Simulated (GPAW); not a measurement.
# MgTe: convergence and level of theory in optics

Aim: to see which settings the spectrum of MgTe depends on, and what each costs.

Program: GPAW 26.7.0. Level of theory: DFT, PBE, plane-wave PAW (GPAW data sets), scalar-relativistic, RPA, optical limit. Results are calculated unless marked as measured.

## (1) The starting structure

Symmetry: F-43m, No. 216, cubic system. Conventional cell: a = 6.464 Å, b = 6.464 Å, c = 6.464 Å, α = 90.00°, β = 90.00°, γ = 90.00°. Te has 4 Mg at 2.80 Å nearest. Nearest to Mg lie 4 Te at 2.80 Å. Farther neighbours and most contacts between anions are not listed.

Structure file:

```cif
data_structure
_symmetry_space_group_name_H-M 'P 1'
_symmetry_Int_Tables_number 1
_cell_length_a 4.5707
_cell_length_b 4.5707
_cell_length_c 4.5707
_cell_angle_alpha 60.000
_cell_angle_beta 60.000
_cell_angle_gamma 60.000
_cell_volume 67.52
loop_
_atom_site_label
_atom_site_type_symbol
_atom_site_fract_x
_atom_site_fract_y
_atom_site_fract_z
_atom_site_occupancy
Te1 Te 0.25000 0.25000 0.25000 1
Mg2 Mg 0.00000 0.00000 0.00000 1
```

## (2) Ground state

The self-consistent density comes first; it also tells whether there is a gap, which decides the occupations and the need for a Drude term.

This step: DFT, PBE, plane-wave PAW (GPAW data sets), scalar-relativistic, ground state (GPAW 26.7.0).

gs.py

```python
from ase import Atoms
from ase.dft.bandgap import bandgap
from gpaw import GPAW, PW, FermiDirac

atoms = Atoms(['Te', 'Mg'],
              cell=[[0.000000000000, 3.231998823900, 3.231998823900],
                    [3.231998823900, 0.000000000000, 3.231998823900],
                    [3.231998823900, 3.231998823900, 0.000000000000]],
              scaled_positions=[[0.250000000000, 0.250000000000, 0.250000000000],
                                [0.000000000000, 0.000000000000, 0.000000000000]],
              pbc=[True, True, True])
atoms.calc = GPAW(mode=PW(500), xc='PBE', kpts={'size': (6, 6, 6), 'gamma': True},
                  occupations=FermiDirac(0.05), maxiter=150, txt='gs.txt')
print('energy (eV)', atoms.get_potential_energy())
print('Fermi level (eV)', atoms.calc.get_fermi_level())
print('valence electrons', atoms.calc.get_number_of_electrons())
print('gap (eV)', bandgap(atoms.calc, output=None)[0])
print('direct gap (eV)', bandgap(atoms.calc, direct=True, output=None)[0])
atoms.calc.write('gs.gpw')
```

Run with:

```sh
$ OMP_NUM_THREADS=1 python gs.py
```

Numbers of over 12 decimals in the logs are rounded to 6 here.

The program printed:

```text
__  _  _
 | _ |_)|_||  |
 |__||  | ||/\| - 26.7.0

Versions:
  Python: 3.12.14
  ASE:    3.29.0
  Numpy:  2.5.5
  Scipy:  1.18.1
  Libxc:  7.0.0

Input parameters:
  mode=PW(ecut=500.0),
  kpts=MonkhorstPack(size=(6, 6, 6), gamma=True),
  maxiter=150,
  occupations=Occupations(name='fermi-dirac', width=0.05, fixmagmom=False),
  xc=XC(name='PBE')

Diagonalizing LCAO Hamiltonian
Converting LCAO to pw mode

            Te
[...]
|          1 |       -39.906 |     2.000 |
|          2 |       -39.906 |     2.000 |
[...]
|         10 |         7.540 |     0.000 |
|         11 |         7.540 |     0.000 |

Gap: 2.432 eV
Transition (v -> c):
  (s=0, k=0, n=7, [0.00, 0.00, 0.00]) -> (s=0, k=0, n=8, [0.00, 0.00, 0.00])
No difference between direct/indirect transitions

--- standard output ---
energy (eV) -6.573533
Fermi level (eV) 3.045034
valence electrons 16.0
gap (eV) 2.431784
direct gap (eV) 2.431784
[key lines of the parts left out:]
Converged in 9 steps
Free energy:      -6.573533
dipole moment: (-13.662846, -13.662846, -13.662846)  # |e|*Ang
```

The job ended after 5.6 s (1 thread of Arm Neoverse V2, shared host; peak memory 0.14 GiB).

Read-outs, printed or worked out from the files:

* energy: -6.574 eV
* Fermi energy: 3.045 eV
* gap on the k-mesh: 2.432 eV
* direct gap on the mesh: 2.432 eV
* electrons: 16

There is a gap, 2.43 eV on this mesh (points off the mesh can give less), so no carriers' term is needed.

## (3) Bands for the response

At the fixed density, many empty bands are solved on the mesh of the response, since the spectrum sums over them.

This step: DFT, PBE, plane-wave PAW (GPAW data sets), scalar-relativistic, bands at fixed density (GPAW 26.7.0).

nscf.py

```python
from ase.dft.bandgap import bandgap
from gpaw import GPAW, FermiDirac

calc = GPAW('gs.gpw').fixed_density(kpts={'size': (9, 9, 9), 'gamma': True}, nbands=47, convergence={'bands': 41},
                                    occupations=FermiDirac(0.001), txt='nscf.txt')
print('gap (eV)', bandgap(calc, output=None)[0])
print('direct gap (eV)', bandgap(calc, direct=True, output=None)[0])
print('top band over the Fermi level (eV)', min(calc.get_eigenvalues(kpt=k)[40] for k in range(len(calc.get_ibz_k_points()))) - calc.get_fermi_level())
calc.write('full.gpw', mode='all')
```

Run with:

```sh
$ OMP_NUM_THREADS=1 python nscf.py
```

The program printed:

```text
Diagonalizing LCAO Hamiltonian
Converting LCAO to pw mode
convergence criteria:
- Maximum integral of absolute [eigenst]ate change: 4e-08 eV^2 / valence electron
maximum number of iterations: 150

SCF iterations
|iter     |      energy | eigst |  dens |
|iter:   1||             | +3.80 |       |
|iter:   2||             | +2.49 |       |
|iter:   3||             | +1.64 |       |
[...]
|iter:  14||             | -6.67 |       |
|iter:  15||             | -7.18 |       |
|iter:  16||             | -7.64c|       |
SCF steps: 16
  __  _  _
 | _ |_)|_||  |
 |__||  | ||/\| - 26.7.0

Versions:
  Python: 3.12.14
  ASE:    3.29.0
  Numpy:  2.5.5
  Scipy:  1.18.1
  Libxc:  7.0.0

Input parameters:
  mode=PW(ecut=500.0),
  convergence={'bands': 41},
  gpts=array([24, 24, 24]),
  kpts=MonkhorstPack(size=(9, 9, 9), gamma=True),
  maxiter=150,
  nbands=47,
  occupations=Occupations(name='fermi-dirac', width=0.001, fixmagmom=False),
  parallel={},
  xc=XC(name='PBE')

--- standard output ---
gap (eV) 2.431784
direct gap (eV) 2.431784
top band over the Fermi level (eV) 29.291982
```

It took 60 s on 1 thread; peak memory 0.2 GiB.

## (4) Dielectric function, RPA

Transitions between filled and empty bands, summed over the zone, give the optical response, so mesh, band count and broadening shape it.

The induced potential is part of this response.

This step: DFT, PBE, plane-wave PAW (GPAW data sets), scalar-relativistic, RPA, optical limit (GPAW 26.7.0).

df.py

```python
from gpaw.response.df import DielectricFunction

df = DielectricFunction('full.gpw', frequencies={'type': 'nonlinear', 'domega0': 0.03, 'omega2': 8},
                        ecut=60,
                        eta=0.1,
                        nbands=41,
                        txt='df.txt')
for direction in ['x']:
    df.get_dielectric_function(xc='RPA', direction=direction, filename=f'df_{direction}.csv')
```

Run with:

```sh
$ OMP_NUM_THREADS=1 python df.py
```

The program printed:

```text
Using integrator: PointIntegrator
NonLinearFrequencyDescriptor(from 0.000 to 109.149 eV, 548 points)
Nonperiodic BCs:  [False False False]
Using integrator: PointIntegrator
NonLinearFrequencyDescriptor(from 0.000 to 109.149 eV, 548 points)
Nonperiodic BCs:  [False False False]

Calculating chi0 body with:
    Ground state adapter containing:
    Number of spins: 1
    Number of kpoints: 729
    Number of irreducible kpoints: 35
    Number of completely occupied states: 8
    Number of partially occupied states: 8

    Linear response parametrization:
    q_c: [0.0, 0.0, 0.0]
[...]
Calculating chi0 optical extensions with:
    Ground state adapter containing:
    Number of spins: 1
    Number of kpoints: 729
    Number of irreducible kpoints: 35
    Number of completely occupied states: 8
    Number of partially occupied states: 8

    Linear response parametrization:
    Number of frequency points: 548
    Planewave cutoff: 60.0
    Number of bands: 41
    Number of planewaves: 65
    Broadening (eta): 0.1
Integrating chi0 head and wings.

Symmetries of q_c:
    Direct symmetries (Uq -> q): 24
    Indirect symmetries (TUq -> q): 24
In total 48 allowed symmetries.

35 groups of equivalent kpoints. 95.198903% reduction.

Integral kind: spectral function wings
```

Elapsed: 7.3 s, on 1 thread; peak memory 0.31 GiB.

Numbers from this step:

```
electronic dielectric constant ε∞, mean over x, y and z (by symmetry where fewer were run) : 4.936
main peak of Im epsilon, first axis                                                        : 4.689 eV
centre of weight of the strongest loss peak in the window                                  : 12.89 eV
```

The Im ε, E ∥ x has structure finer than the step of the table below, so its rows give means over 0.5 eV, whole bins alone (the curve runs from 0 to 21.9 eV). Peaks (eV: height): 3.68: 5.06, 4.70: 11.1, 6.71: 5.69.

Values under the direct gap are tails of Lorentzian lines. Table of Im ε, E ∥ x by photon energy; means over each step:

```csv
photon energy (eV),"Im ε, E ∥ x"
0.5,0.0168
1.0,0.0369
1.5,0.0670
2.0,0.144
2.5,0.479
3.0,1.22
3.5,2.89
4.0,5.43
4.5,9.23
5.0,8.66
5.5,6.39
6.0,4.96
6.5,5.21
7.0,4.14
7.5,3.31
8.0,2.67
8.5,2.26
9.0,1.84
9.5,1.39
10.0,1.14
10.5,1.02
11.0,0.730
11.5,0.482
12.0,0.511
12.5,0.450
13.0,0.438
13.5,0.375
14.0,0.364
14.5,0.344
15.0,0.397
15.5,0.348
16.0,0.357
16.5,0.323
17.0,0.236
17.5,0.285
18.0,0.280
18.5,0.268
19.0,0.202
19.5,0.232
20.0,0.263
20.5,0.285
21.0,0.243
21.5,0.222
```

## (5) ALDA kernel

ALDA on top of RPA lets exchange and correlation respond too.

This step: DFT, PBE, plane-wave PAW (GPAW data sets), scalar-relativistic, linear-response TDDFT with the ALDA kernel, optical limit (GPAW 26.7.0).

Changes to df.py since step 4:

```diff
@@ -8,2 +8,2 @@
 for direction in ['x']:
-    df.get_dielectric_function(xc='RPA', direction=direction, filename=f'df_{direction}.csv')
+    df.get_dielectric_function(xc='ALDA', direction=direction, filename=f'df_{direction}.csv')
```

Run with:

```sh
$ OMP_NUM_THREADS=1 python df.py
```

The program printed:

```text
Using integrator: PointIntegrator
NonLinearFrequencyDescriptor(from 0.000 to 109.149 eV, 548 points)
Nonperiodic BCs:  [False False False]
Using integrator: PointIntegrator
NonLinearFrequencyDescriptor(from 0.000 to 109.149 eV, 548 points)
Nonperiodic BCs:  [False False False]

Calculating chi0 body with:
    Ground state adapter containing:
    Number of spins: 1
    Number of kpoints: 729
    Number of irreducible kpoints: 35
    Number of completely occupied states: 8
    Number of partially occupied states: 8

    Linear response parametrization:
    q_c: [0.0, 0.0, 0.0]
[...]
Calculating chi0 optical extensions with:
    Ground state adapter containing:
    Number of spins: 1
    Number of kpoints: 729
    Number of irreducible kpoints: 35
    Number of completely occupied states: 8
    Number of partially occupied states: 8

    Linear response parametrization:
    Number of frequency points: 548
    Planewave cutoff: 60.0
    Number of bands: 41
    Number of planewaves: 65
    Broadening (eta): 0.1
Integrating chi0 head and wings.

Symmetries of q_c:
    Direct symmetries (Uq -> q): 24
    Indirect symmetries (TUq -> q): 24
In total 48 allowed symmetries.

35 groups of equivalent kpoints. 95.198903% reduction.

Integral kind: spectral function wings
```

Wall time 9 s (1 thread); peak memory 0.77 GiB.

Read-outs, printed or worked out from the files:

| Item | Value |
| --- | --- |
| electronic dielectric constant ε∞, mean over x, y and z (by symmetry where fewer were run) | 5.346 |
| main peak of Im epsilon, first axis | 4.659 eV |
| centre of weight of the strongest loss peak in the window | 13.11 eV |

The Im ε has structure finer than the step of the table below, so its rows give means over 1 eV, whole bins alone (the curve runs from 0 to 21.9 eV). Peaks (eV: height): base run 3.7: 5.06, 4.7: 11.1, 6.7: 5.69; ALDA kernel 3.6: 6.23, 4.2: 11.5, 4.7: 12.9.

The runs together. The Im ε by photon energy; means over each step:

```csv
photon energy (eV),base run,ALDA kernel
1,0.0381,0.0443
2,0.222,0.255
3,1.14,1.39
4,5.85,7.37
5,8.48,9.26
6,5.34,5.64
7,4.27,4.34
8,2.69,2.63
9,1.80,1.70
10,1.19,1.10
11,0.731,0.644
12,0.475,0.454
13,0.435,0.416
14,0.349,0.346
15,0.381,0.380
16,0.348,0.321
17,0.269,0.254
18,0.277,0.254
19,0.223,0.206
20,0.262,0.244
21,0.254,0.200
```

ε∞ goes from 4.94 to 5.35, the main peak goes from 4.69 to 4.66 eV and the centre of weight of the strongest loss peak goes from 12.9 to 13.1 eV, at about the same cost with the bands' step included (this step alone took 9 s, against 7.3 s).

## (6) What came out

- electronic dielectric constant ε∞, mean over x, y and z (by symmetry where fewer were run) (RPA): 4.94
- main peak of Im epsilon, first axis: 4.69 eV
- centre of weight of the strongest loss peak in the window, first axis: 12.9 eV

In words: ε∞ moves in “ALDA kernel” (+8 %). On the mesh the gap is 2.43 eV and the least direct gap 2.43 eV. In the base spectrum excitons and phonon-assisted transitions are missing; PBE gaps are as a rule too small, which pulls the onset down and ε∞ up. Spin-orbit coupling is left out although heavy atoms are present. The sum runs over mesh points, so small or evenly spaced maxima can still be ripples of the mesh. Besides steps told in other documents, this task had 1 run with a known fault of program or setting; those not told in a step above aren't shown.

[Machine, clock and banner lines and Python warnings are left out of the logs.]

[Logs are printed without paths, hosts, clocks, repeated set-up lines and the standing remarks that a program may print on its own settings, such as how far it seeks lower states.]

[Hosts, paths, dates, database ids (printed as entryN), source tags and the programs' standing remarks are cut or masked in the printed files.]
